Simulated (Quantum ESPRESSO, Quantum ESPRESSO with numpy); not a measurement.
Records of electronic-structure calculations.

```xyz
3
Lattice="0.000 2.305 2.305 2.305 0.000 2.305 2.305 2.305 0.000" Properties=species:S:1:pos:R:3 pbc="T T T" subject="What limits the mobility in Li2O" method="DFT PBE, scalar-relativistic, plane waves, PseudoDojo norm-conserving pseudopotentials, table sr-pbe-0.4.1-standard" program="Quantum ESPRESSO 7.5 and Quantum ESPRESSO with numpy post-processing" settings_of_one_run="cutoff 84 Ry, 8×8×8 k-mesh, fixed occupations, acoustic sum rule “simple”, q direction (1, 0, 0)" notes="The continuum model cannot tell whether a carrier traps itself on a few atoms, as holes do in many halides and oxides. Two models stand side by side: the polaron model dresses the carrier and counts polar modes alone, while the relaxation-time model keeps the bare mass and adds acoustic and impurity scattering, so their mobilities need not agree. Hellwarth’s formula also reads low where kT is well under the phonon energy, by about 3kT/2ħω. These are closed-form models on parabolic, isotropic bands, good for trends. They leave out intervalley, optical deformation and piezoelectric scattering, so where polar coupling is weak the mobilities can be several times too high, for holes up to ten times. Semilocal functionals usually give gaps that are too small, and light masses that are too light along with them. Without spin–orbit coupling the valence top is threefold; the coupling would split off one band and change the heavy-hole masses." electron_polaron="α = 1.97, binding 177 meV, Hellwarth mobility (polar modes) 43.7 cm²/Vs at 300 K" hole_polaron="α = 4.9, binding 466 meV, Hellwarth mobility (polar modes) 1.95 cm²/Vs at 300 K" electron_mobility_model_300_k_1e17_cm_minus3="162 cm²/Vs" electron_hydrogenic_level="122 meV, effective-mass donor or acceptor, conductivity mass and static constant" electron_bohr_radius="7.76 Å"
Li    1.153    1.153    1.153
Li    3.458    3.458    3.458
O     0.000    0.000    0.000
```

Wall times in the study that this comes from, which may hold more runs than are used here (Li2O, 3 atoms), on shared hosts:

| program | run | level | k-mesh | cutoff | dense mesh | hardware | runs | wall time |
| --- | --- | --- | --- | --- | --- | --- | --- | --- |
| Quantum ESPRESSO's pw.x | SCF | PBE | 6×6×6 to 8×8×8 | 45 Ry to 84 Ry | – | 4 MPI ranks of Intel Xeon 6975P-C (Granite Rapids) | 10 | 1.5 to 3.6 s each |
| Quantum ESPRESSO's pw.x | states at fixed density | PBE | 18×18×18 to 22×22×22 | 45 Ry to 84 Ry | 18×18×18 to 22×22×22 | 4 MPI ranks of Intel Xeon 6975P-C (Granite Rapids) | 5 | 3.8 to 9.4 s each |
| Quantum ESPRESSO's pw.x | bands at fixed density | PBE | – | 45 Ry to 84 Ry | – | 4 MPI ranks of Intel Xeon 6975P-C (Granite Rapids) | 11 | 1.3 to 6.1 s each |
| Quantum ESPRESSO's pw.x | relaxation of atoms | PBE | 8×8×8 | 84 Ry | – | 4 MPI ranks of Intel Xeon 6975P-C (Granite Rapids) | 2 | 4.3 to 8.5 s each |
| Quantum ESPRESSO's ph.x | phonons by linear response | PBE | 8×8×8 | 84 Ry | – | 4 MPI ranks of Intel Xeon 6975P-C (Granite Rapids) | 1 | 23 s |
| Quantum ESPRESSO's dynmat.x | zone-centre modes, IR and Raman | PBE | 8×8×8 | 84 Ry | – | 1 thread of Intel Xeon 6975P-C (Granite Rapids) | 2 | 0.55 to 0.56 s each |
| Quantum ESPRESSO's pw.x | SCF | LDA | 8×8×8 | 84 Ry | – | 4 MPI ranks of Intel Xeon 6975P-C (Granite Rapids) | 5 | 2.3 to 3.8 s each |
| Quantum ESPRESSO's pw.x | states at fixed density | LDA | 18×18×18 | 84 Ry | 18×18×18 | 4 MPI ranks of Intel Xeon 6975P-C (Granite Rapids) | 1 | 6 s |
| Quantum ESPRESSO's pw.x | bands at fixed density | LDA | – | 84 Ry | – | 4 MPI ranks of Intel Xeon 6975P-C (Granite Rapids) | 6 | 1.2 to 4.9 s each |
| Quantum ESPRESSO's pw.x | relaxation of atoms | LDA | 8×8×8 | 84 Ry | – | 4 MPI ranks of Intel Xeon 6975P-C (Granite Rapids) | 2 | 3.5 to 12 s each |
| Quantum ESPRESSO's pw.x | SCF | PBEsol | 8×8×8 | 84 Ry | – | 4 MPI ranks of Intel Xeon 6975P-C (Granite Rapids) | 5 | 2.3 to 3.6 s each |
| Quantum ESPRESSO's pw.x | states at fixed density | PBEsol | 18×18×18 | 84 Ry | 18×18×18 | 4 MPI ranks of Intel Xeon 6975P-C (Granite Rapids) | 1 | 6 s |
| Quantum ESPRESSO's pw.x | bands at fixed density | PBEsol | – | 84 Ry | – | 4 MPI ranks of Intel Xeon 6975P-C (Granite Rapids) | 7 | 1.3 to 5 s each |
| Quantum ESPRESSO's pw.x | relaxation of atoms | PBEsol | 8×8×8 | 84 Ry | – | 4 MPI ranks of Intel Xeon 6975P-C (Granite Rapids) | 2 | 5.4 to 6.9 s each |
| Quantum ESPRESSO's pw.x | cell relaxation | PBE | 8×8×8 | 84 Ry | – | 4 MPI ranks of Intel Xeon 6975P-C (Granite Rapids) | 1 | 7.5 s |
| Quantum ESPRESSO's pw.x | SCF (altered settings) | PBE | 8×8×8 | 21 Ry | – | 4 MPI ranks of Intel Xeon 6975P-C (Granite Rapids) | 1 | 1 s |
| Quantum ESPRESSO's pw.x | states at fixed density (altered settings) | PBE | 18×18×18 | 21 Ry | 18×18×18 | 4 MPI ranks of Intel Xeon 6975P-C (Granite Rapids) | 1 | 1.8 s |
| Quantum ESPRESSO's pw.x | bands at fixed density (altered settings) | PBE | – | 21 Ry | – | 4 MPI ranks of Intel Xeon 6975P-C (Granite Rapids) | 3 | 0.94 to 1.6 s each |

Each time is that of one step. Some steps read the files of earlier runs, which need not all be listed here.

[Launcher and loader lines and one remark on files are left out of these logs.]

[Logs are printed without paths, hosts, clocks, repeated set-up lines and the standing remarks that a program may print on its own settings, such as how far it seeks lower states.]

[Hosts, paths, dates, database ids (printed as entryN), source tags and the programs' standing remarks are cut or masked in the printed files.]
